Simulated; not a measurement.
# Charge state −1 of V_B in BP (F-43m), part 2 of 2

One charge state (−1) of a vacancy in BP (F-43m), run in a cell of 54 host atoms with 1 B taken out.

Plane-wave PAW DFT, r2SCAN; relaxation and single points of a defect supercell at fixed charge in a uniform background.

So far: The structure; Relaxation, r2SCAN.

### Step 3. Single point

Level of this step: plane-wave PAW DFT, r2SCAN; single point of a charged defect supercell on the structure relaxed with r2SCAN; PAW set soft_1.

This run also reports how far each state near the gap is spread, and the spin density at the nuclei.

qm1_M2.point/input.yaml

```yaml
crystal:
  checkpoint: "../qm1_M2.relax.run"
  host: checkpoint
total_charge: -1
basis:
  ecutwfc: 500
  xc_grid: 2
hamiltonian:
  xc: r2scan
  pseudopotentials: { kind: paw, paw: { folder: soft_1 } }
kpoints:
  mp_grid: { grid: [2, 2, 2], shift: [0.5, 0.5, 0.5] }
magnetization:
  spin_polarized: true
  initial_magnetization: 2
  spin_locking: { lock_magnetization: hard }
scf:
  occupations: { method: fixed }
  max_iter: 80
output:
  forces: true
  eigenvalues: true
  charged_corrections:
    epsilon: 9.31
    static_epsilon: 9.42
    defect_position: [0.666667, 0.333333, 0.666667]
  eigenstates: { localisation: true }
  populations: true
  efg: {}
  band_densities: [{ bands: [v1, v1] }, { bands: [c1, c1] }]
  write_density: true
  write_potential: true
  volumetric_format: npy
checkpoint:
  read: "../qm1_M2.relax.run"
  write: "../qm1_M2.point.run"
  compress: false
  write_wavefunctions: false
  write_every: 100000
```

Run with:

```
$ dft run input.yaml --threads 4 --pin off --max-ram 7536MiB --backend cpu --events-out ev --progress --plain --runs-dir out
```

Numbers of over 12 decimals in the logs are rounded to 6 here.

The program printed:

```text
[...]
crystal.checkpoint: the structure is that of <dir>, a `relax` run, at its step 6: its result, under r2scan at a charge of -1 e; 53 atoms read, 0 with a starting moment; crystal.structure_sha256 for this input is
[...]
Crystal: 53 atoms, lattice volume = 602.196 Å³
Basis set: ecut = 500 eV, 15353 PW (Γ), exchange–correlation on 144×144×144 points (8 copies of the dense FFT grid, shifted against one another)
Bands: 161, of which v1, the nominal top of the filled ones, is band 107 counted from 1 (106 counted from 0)
Symmetry: 1 space group operations
[...]
k-points: 4 of 8 (time reversal used)
[...]
Stability of the state it starts from, as read at its close in the collinear treatment: not read, because the mixer in use, unlike msr1, does not test its closes by its own steps (another_mixer); its run was given moments
Starting moments: Σ|m| = 2 μB on 53 of 53 sites; this step starts from the density that it was given
[...]
SCF iter   1: F=—  HF=-24579.128008 eV  |F-HF|=—  |Δ(HF+E_count)|=         —  Δρ=1.92e-7 (↑1.86e-7 ↓1.92e-7)  dr2=7.41e-10  dr2_τ=3.37e-12  dr2_m=8.98e-13  M=2.000 μB ∫|m|=2.075 μB  β_m=1.20  ethr=1.10e-12  ⟨swp⟩=3.5  Hψ=3050  notcnv=0
[...]
SCF iter   2: F=-24579.128008 eV  HF=-24579.128008 eV  |F-HF|=2.73e-10  |Δ(HF+E_count)|=  2.11e-10  Δρ=1.47e-7 (↑1.44e-7 ↓1.47e-7)  dr2=4.27e-10  dr2_τ=1.84e-12  dr2_m=1.80e-13  M=2.000 μB ∫|m|=2.075 μB  ethr=1.00e-12  ⟨swp⟩=7.0  Hψ=4886  notcnv=0
SCF 1 converged in 2 iterations: F = -24579.128008 eV  dr2 = 4.27e-10
[...]
this state was not tested for a lower state beside it, because the mixer in use, unlike msr1, does not test its closes by its own steps (another_mixer; see scf.mixing.algorithm and scf.lower_state_search)
SCF converged after 2 iterations
Magnetization: 2.0000 μB (108.0000 up, 106.0000 down)
Absolute magnetization: 2.0771 μB (∫|ρ↑−ρ↓|, with the PAW one-centre terms)
[...]
Per-site moments (μB) at R_I (Å): [(0.000187179, 0.798899), (0.022163, 0.798381), (0.000147226, 0.798871), [... 50 left out ...]
Free energy (F): -24579.128008 eV
[...]
Internal energy: -24579.128008 eV  (E = F + TS)
E sigma→0 (E₀):  -24579.128008 eV
Fermi energy:    10.238545 (↑ 10.238545, ↓ 10.181911) eV
[...]
--- Forces (eV/Å), atoms counted from 1 ---
  atom   1  B     -0.00114950     0.00044604     0.00022270
  atom   2  P     -0.00001198     0.00355283     0.00031617
  [... 19 atoms left out ...]
  atom  22  P     -0.00080422    -0.00178040    -0.00255688
  [... 1 atom left out ...]
  atom  24  P      0.00026039     0.00249478     0.00175605
  atom  25  B      0.00191783    -0.00210057    -0.00226272
  [... 2 atoms left out ...]
  atom  28  P      0.00035921    -0.00201984     0.00059723
  atom  29  B     -0.00062497    -0.00255615    -0.00142824
  [... 5 atoms left out ...]
  atom  35  B      0.00160621    -0.00086611     0.00001802
  [... 4 atoms left out ...]
  atom  40  P      0.00100646     0.00131365    -0.00088518
  [... 4 atoms left out ...]
  atom  45  B     -0.00141195    -0.00130637    -0.00215583
  [... 4 atoms left out ...]
  atom  50  B     -0.00082373    -0.00043019     0.00035253
  [... 1 atom left out ...]
  atom  52  B     -0.00147403     0.00182951    -0.00226838
  [... 1 atom left out ...]
  max |Σ_I F_I| component: 2.30e-3 eV/Å
--- PAW observables at the nuclei: V_zz in 10²¹ V/m², potentials from the cell's mean, atoms counted from 1 ---
  [... 42 lines on atoms farther from the defect left out ...]
  atom  22  P  V_zz =    -1.119655   η = 0.0017   by run symmetry: allowed
            electrostatic potential = -1496.292854 V   contact ρ = 16087.538401 e/Å³   contact ρ_s (e/Å³): all electrons +2.065640, valence +1.941606
  [... 2 lines on atoms farther from the defect left out ...]
  atom  24  P  V_zz =    -1.688102   η = 0.0715   by run symmetry: allowed
[...]
atom  25  B  V_zz =    -0.185516   η = 0.4666   by run symmetry: allowed
[...]
atom  28  P  V_zz =    -1.691209   η = 0.0688   by run symmetry: allowed
[...]
atom  29  B  V_zz =    -0.184084   η = 0.6358   by run symmetry: allowed
[...]
atom  35  B  V_zz =    -0.185256   η = 0.4691   by run symmetry: allowed
[...]
atom  40  P  V_zz =    -1.689004   η = 0.0707   by run symmetry: allowed
[...]
atom  45  B  V_zz =    -0.183912   η = 0.6379   by run symmetry: allowed
[...]
atom  50  B  V_zz =    -0.185135   η = 0.4648   by run symmetry: allowed
[...]
atom  52  B  V_zz =    -0.139763   η = 0.4543   by run symmetry: allowed
[...]
--- Charged-cell corrections in eV (Makov–Payne, q = -1.000 e, ε = 9.310 of the electrons, 9.420 with the ions) ---
[...]
E_corr1          = +0.264504  (monopole, q²α_M/2εL)
  F Makov-Payne    = n/a  (the rows are of the electrons' constant alone; dft place-levels tells what screens the charge)
[...]
--- Band table (eV; the first three rows and the last of 8) ---
[...]
[... further k-points left out ...]
--- Löwdin populations: 53 sites ---
  site symbol       q [e]    m [muB]
     0      B      3.6790     0.0001
     1      P      4.2681     0.0395
  [... 19 atoms left out ...]
    21      P      4.5618     0.3569
  [... 1 atom left out ...]
    23      P      4.5745     0.3453
    24      B      3.6720     0.0223
  [... 2 atoms left out ...]
    27      P      4.5746     0.3451
    28      B      3.6736     0.0208
  [... 5 atoms left out ...]
    34      B      3.6720     0.0223
  [... 4 atoms left out ...]
    39      P      4.5744     0.3452
  [... 4 atoms left out ...]
    44      B      3.6736     0.0208
  [... 4 atoms left out ...]
    49      B      3.6720     0.0223
  [... 1 atom left out ...]
    51      B      3.6742     0.0184
  [... 1 atom left out ...]
  spilling = 0.008740 (of n_electrons = 214.000000)
--- Band densities, each state counted as filled ---
  window                                       electrons  max residual (eV)  cut levels
  bands: [v1, v1]                    1.000000 + 1.000000             5.9e-6           2
  bands: [c1, c1]                    1.000000 + 1.000000             6.1e-6           2
```

The job ended after 58 s (4 threads of Arm Neoverse V1, shared host; peak memory 2.8 GiB).

States next to the filling edge at the first k-point, on the run's own zero (eigenstates.tsv). The participation number counts the atoms that a state is spread over, of 53; bands count from 0.

```
spin  band  energy (eV)  occupation  participation  largest share on  share
down   100        8.363        1.00           43.8               P22   0.04
down   101        8.363        1.00           43.8               P22   0.04
down   102        8.440        1.00           46.0               P47   0.03
down   103        9.114        1.00           44.7               P24   0.03
down   104        9.114        1.00           44.7               P28   0.04
down   105       10.182        1.00            6.8               P22   0.35
down   106       10.825        0.00            9.1               P40   0.28
down   107       10.825        0.00            9.1               P28   0.26
down   108       11.553        0.00           51.0               P24   0.03
down   109       11.553        0.00           51.0               P28   0.03
down   110       11.570        0.00           50.2               P14   0.03
  up   102        8.375        1.00           43.2               P22   0.04
  up   103        9.006        1.00           40.2               P24   0.06
  up   104        9.006        1.00           40.2               P28   0.07
  up   105        9.585        1.00            7.8               P22   0.32
  up   106       10.238        1.00           10.4               P40   0.24
  up   107       10.239        1.00           10.4               P28   0.25
  up   108       11.501        0.00           51.8               P18   0.02
  up   109       11.501        0.00           51.8                P8   0.02
  up   110       11.527        0.00           50.8               P14   0.03
  up   111       11.825        0.00           47.3                P6   0.03
  up   112       11.825        0.00           47.3               P10   0.03
```

Under r2SCAN at the first k-point of a 2×2×2 shifted mesh, the highest filled state is spin up, spread over 10 of 53 atoms, and the lowest empty one, 0.59 eV above it, is spin down, spread over 9 of 53 atoms.

Valence electrons by atom (Löwdin), nearest atoms first, with the excess over far atoms of the same element, which can also hold differences between inequivalent host sites (the log counts sites from 0):

```
atom  distance from the centre (Å)  electrons  excess
 P28                          1.89      4.575   0.304
 P24                          1.89      4.574   0.304
 P22                          1.90      4.562   0.291
 P40                          1.90      4.574   0.303
 B35                          3.14      3.672  -0.009
 B29                          3.14      3.674  -0.008
 B50                          3.14      3.672  -0.009
 B25                          3.14      3.672  -0.009
```

The largest moments in the atoms' spheres: P24 0.12, P40 0.12, P28 0.12, P22 0.12, P4 0.02, P20 0.02 μB.

Isotropic hyperfine couplings from the contact spin densities (Fermi contact term with core polarisation, no dipolar part), the largest:

```
atom  isotope  distance from the centre (Å)  contact spin density (e/Å³)  A (MHz)
 P40      31P                          1.90                         2.13    285.8
 P24      31P                          1.89                         2.13    285.8
 P28      31P                          1.89                         2.13    285.8
 P22      31P                          1.90                         2.07    277.2
  P4      31P                          4.86                        0.207     27.8
 P34      31P                          4.87                        0.207     27.8
 P20      31P                          4.87                        0.207     27.8
 P32      31P                          4.87                        0.133     17.9
  P2      31P                          4.87                        0.133     17.9
 P16      31P                          4.86                        0.133     17.9
```

Spin density in the ac plane at fractional y = 0.333, through the centre, with atoms of B within 0.45 Å of it.

Values in e/Å³, 13 rows by 16 columns, each cell a mean:
```
0.00 0.00 0.00 0.00 0.00 0.01 0.02 0.01 0.00 0.01 0.01 0.00 0.00 0.00 0.00 0.00
0.00 0.00 0.00 0.00 0.00 0.00 0.00 0.00 0.04 0.06 0.02 0.00 0.00 0.00 0.00 0.00
0.00 0.00 0.00 0.00 0.00 0.00 0.00 0.00 0.03 0.09 0.07 0.01 0.00 0.00 0.00 0.00
0.00 0.00 0.00 0.00 0.01 0.00 0.00 0.00 0.02 0.02 0.01 0.01 0.01 0.01 0.00 0.00
0.01 0.01 0.01 0.01 0.02 0.01 0.01 0.00 0.05 0.06 0.01 0.01 0.05 0.06 0.01 0.01
0.01 0.00 0.01 0.01 0.01 0.01 0.01 0.01 0.01 0.09 0.07 0.01 0.05 0.10 0.02 0.00
0.01 0.00 0.00 0.00 0.00 0.00 0.00 0.01 0.01 0.01 0.02 0.01 0.01 0.02 0.01 0.01
0.01 0.00 0.00 0.00 0.00 0.00 0.00 0.00 0.00 0.01 0.01 0.00 0.00 0.00 0.00 0.01
0.01 0.01 0.00 0.00 0.00 0.00 0.00 0.00 0.00 0.01 0.01 0.01 0.00 0.00 0.00 0.01
0.01 0.02 0.02 0.01 0.00 0.00 0.00 0.00 0.00 0.01 0.02 0.01 0.00 0.00 0.00 0.00
0.00 0.00 0.01 0.01 0.01 0.00 0.00 0.00 0.01 0.01 0.01 0.00 0.00 0.00 0.00 0.00
0.00 0.00 0.00 0.01 0.02 0.01 0.00 0.00 0.00 0.01 0.02 0.00 0.00 0.00 0.00 0.00
0.00 0.00 0.00 0.00 0.01 0.01 0.00 0.01 0.01 0.01 0.01 0.01 0.00 0.00 0.00 0.00
```
Columns run along a (9.5 Å), rows up along c (9.5 Å). Atoms in or near the plane, at fractional coordinates: B at (0.00, 0.00), B at (0.00, 0.34), B at (0.00, 0.67), B at (0.34, 0.00), B at (0.33, 0.33), B at (0.34, 0.67), B at (0.67, 0.00), B at (0.67, 0.34).

Valence density in the ac plane at fractional y = 0.333, through the centre, with atoms of B within 0.45 Å of it. It is the smooth field of the valence electrons, not physical close to the nuclei.

Ten even steps from '0' (0.08 e/Å³) to '9' (0.78 e/Å³), each cell a mean:
```
799866799689765799699866799
778987898778987899778997898
433577776434578787533577776
311136886311246776311136886
310013797310013565210013797
520002589520000122100002589
842101479852100000000012479
576333577576432100001223576
799866799799876421002456799
778887898778898763101478898
433577776433577775201367776
311136886311136886200137875
310013797310013797310014796
520002589520002589520002599
852101479852102489852102479
586323577586323586576333576
789866799799866799799866799
778887898778997898778897898
433577776433577776433577776
311136886311136886311136886
310013797310013797310013797
520002589520002589520002589
852101479852102489842102479
586323577586323586576323576
```
Columns run along a (9.5 Å), rows up along c (9.5 Å). Atoms in or near the plane, at fractional coordinates: B at (0.00, 0.00), B at (0.00, 0.34), B at (0.00, 0.67), B at (0.34, 0.00), B at (0.33, 0.33), B at (0.34, 0.67), B at (0.67, 0.00), B at (0.67, 0.34).

Electrostatic potential energy in the ac plane at fractional y = 0.333, through the centre, with atoms of B within 0.45 Å of it. With pseudopotentials it is smooth inside the atoms' cores, unlike the true potential.

Ten even steps from '_' (-32 eV) to '@' (13 eV), each cell a mean:
```
____++%%##**####::____++%%########::____++%%##**####::
++==**##++----**##++==**##++--==**##++==**##++--==**##
%%%%%%%%**::..--##%%%%%%%%**::..--##%%%%%%%%**::..--##
%%@@@@@@%%**--==**%%@@@@@@%%**----**%%@@@@@@%%**--==**
%%@@@@@@@@%%######%%@@@@@@@@%%####%%@@@@@@@@@@%%######
%%@@@@@@@@@@%%####%%@@@@@@@@@@@@@@@@@@@@@@@@@@@@%%####
--##@@@@@@@@%%==..--##@@@@@@@@@@@@@@@@@@@@@@@@@@##--..
__::##%%%%%%%%==____::##@@@@@@@@@@@@@@@@@@@@@@@@%%--__
____++%%##**####::____++%%##**##@@@@@@@@@@%%##**####::
++==**##++----**##++==**##++----**@@@@@@@@%%++::==**##
%%%%%%%%**::..--##%%%%%%%%**::..--##@@@@@@@@**::..==##
@@@@@@@@%%**====**%%@@@@@@%%**====**@@@@@@@@%%**====##
@@@@@@@@@@%%######%%@@@@@@@@%%######@@@@@@@@@@%%####%%
%%@@@@@@@@@@%%####%%@@@@@@@@@@%%####%%@@@@@@@@@@%%####
::##@@@@@@@@%%==..--##@@@@@@@@##--..::##@@@@@@@@##--..
__::##%%%%%%%%==____::##%%%%%%%%==____::##%%%%%%%%==__
____++%%##**####::____++%%##**####::____++%%##**####::
++==**##++--==**##++==**##++--==**##++==**##++----**##
%%%%%%%%**::..--##%%%%%%%%**::..--##%%%%%%%%**::..--##
%%@@@@@@%%**--==**%%@@@@@@%%**--==**%%@@@@@@%%**--==**
%%@@@@@@@@%%######%%@@@@@@@@%%######%%@@@@@@@@%%######
%%@@@@@@@@@@%%####%%@@@@@@@@@@%%####%%@@@@@@@@@@%%####
--##@@@@@@@@%%==..--##@@@@@@@@%%==..--##@@@@@@@@##==..
__::##%%%%%%%%==____::##@@@@@@%%--____::##%%%%%%%%==__
```
Columns run along a (9.5 Å; values clipped at the 3rd and 97th percentile), rows up along c (9.5 Å). Atoms in or near the plane, at fractional coordinates: B at (0.00, 0.00), B at (0.00, 0.34), B at (0.00, 0.67), B at (0.34, 0.00), B at (0.33, 0.33), B at (0.34, 0.67), B at (0.67, 0.00), B at (0.67, 0.34).

From the caveats of place-levels on the r2SCAN run of this state at a 2×2×2 shifted mesh, each cut to its opening words:

- charge −1 (2 μB): it parts from the run at its places by a charge that spreads by about 1.8 Å along one vector (1.3 Å or more is wide), by its potential at epsilon 9.31, taken [...]
- charge −1 (2 μB): its alignment with the host at atomic sites is doubtful: the mean over the far sites moves by +0.0643 eV from their farther parts to their nearer, more than [...]
- charge −1 (2 μB): flagged: stability check not made

### Step 4. What came out

| Quantity | Value |
| --- | --- |
| charge | −1 |
| total moment | 2.00 μB, locked in the input |
| energy gained in the first finished relaxation of this state as set up | 1.52 eV, from the randomly displaced start |
| largest displacement from the ideal sites | 0.04 Å |
| atoms nearest to the centre | P 1.89, P 1.89, P 1.90, P 1.90, B 3.14, B 3.14, B 3.14, B 3.14, B 3.14, B 3.15, B 3.15, B 3.15, B 3.15, B 3.15 Å |
| correction by place-levels, image charge and alignment (r2SCAN) | 0.44 eV |
| highest filled state at the first k-point | spin up, spread over 10 of 53 atoms |
| lowest empty state at the first k-point | 0.59 eV above it, spin down, spread over 9 of 53 atoms |
| largest contact hyperfine coupling | 286 MHz (31P, P40) |

**Reading.** At charge −1 the cell relaxes by 1.52 eV from its start (a figure that depends in part on that start) in its first finished relaxation; after the last one (r2SCAN) atoms stand up to 0.04 Å from the ideal sites; at the first k-point the highest filled state is spread over 10 of 53 atoms and the lowest empty one lies 0.59 eV above it. place-levels (r2SCAN) holds charge −1 at 2 μB (lowest) and 0 μB (0.15 eV over the lowest), and puts (0/−1) at 0.69 eV and (−1/−2) at 1.39 eV (with band filling) (no change of the lowest state) above the valence top, with a gap of 1.34 eV. The energy fell by 1.516 eV from the randomly displaced start; against the sites as typed, P28 ends farthest off, by 0.04 Å, once the mean shift is taken out. Against a neutral run at the same places, place-levels reads the difference in charge as wide (1.76 Å where it is widest against the cell, wide from 1.34 Å); the carrier so read can be that of either run. Limits: r2SCAN makes the gap too small and tends to spread out bound carriers.

[Logs are printed without paths, hosts, clocks, repeated set-up lines and the standing remarks that a program may print on its own settings, such as how far it seeks lower states.]

[Hosts, paths, dates, database ids (printed as entryN), source tags and the programs' standing remarks are cut or masked in the printed files.]

[A defect's name tells the site on which it was built; relaxed atoms can leave that site.]

[For some hosts the program warned that the k-mesh of the response run may be too coarse for force constants and the static dielectric constant; such warnings are not shown here.]
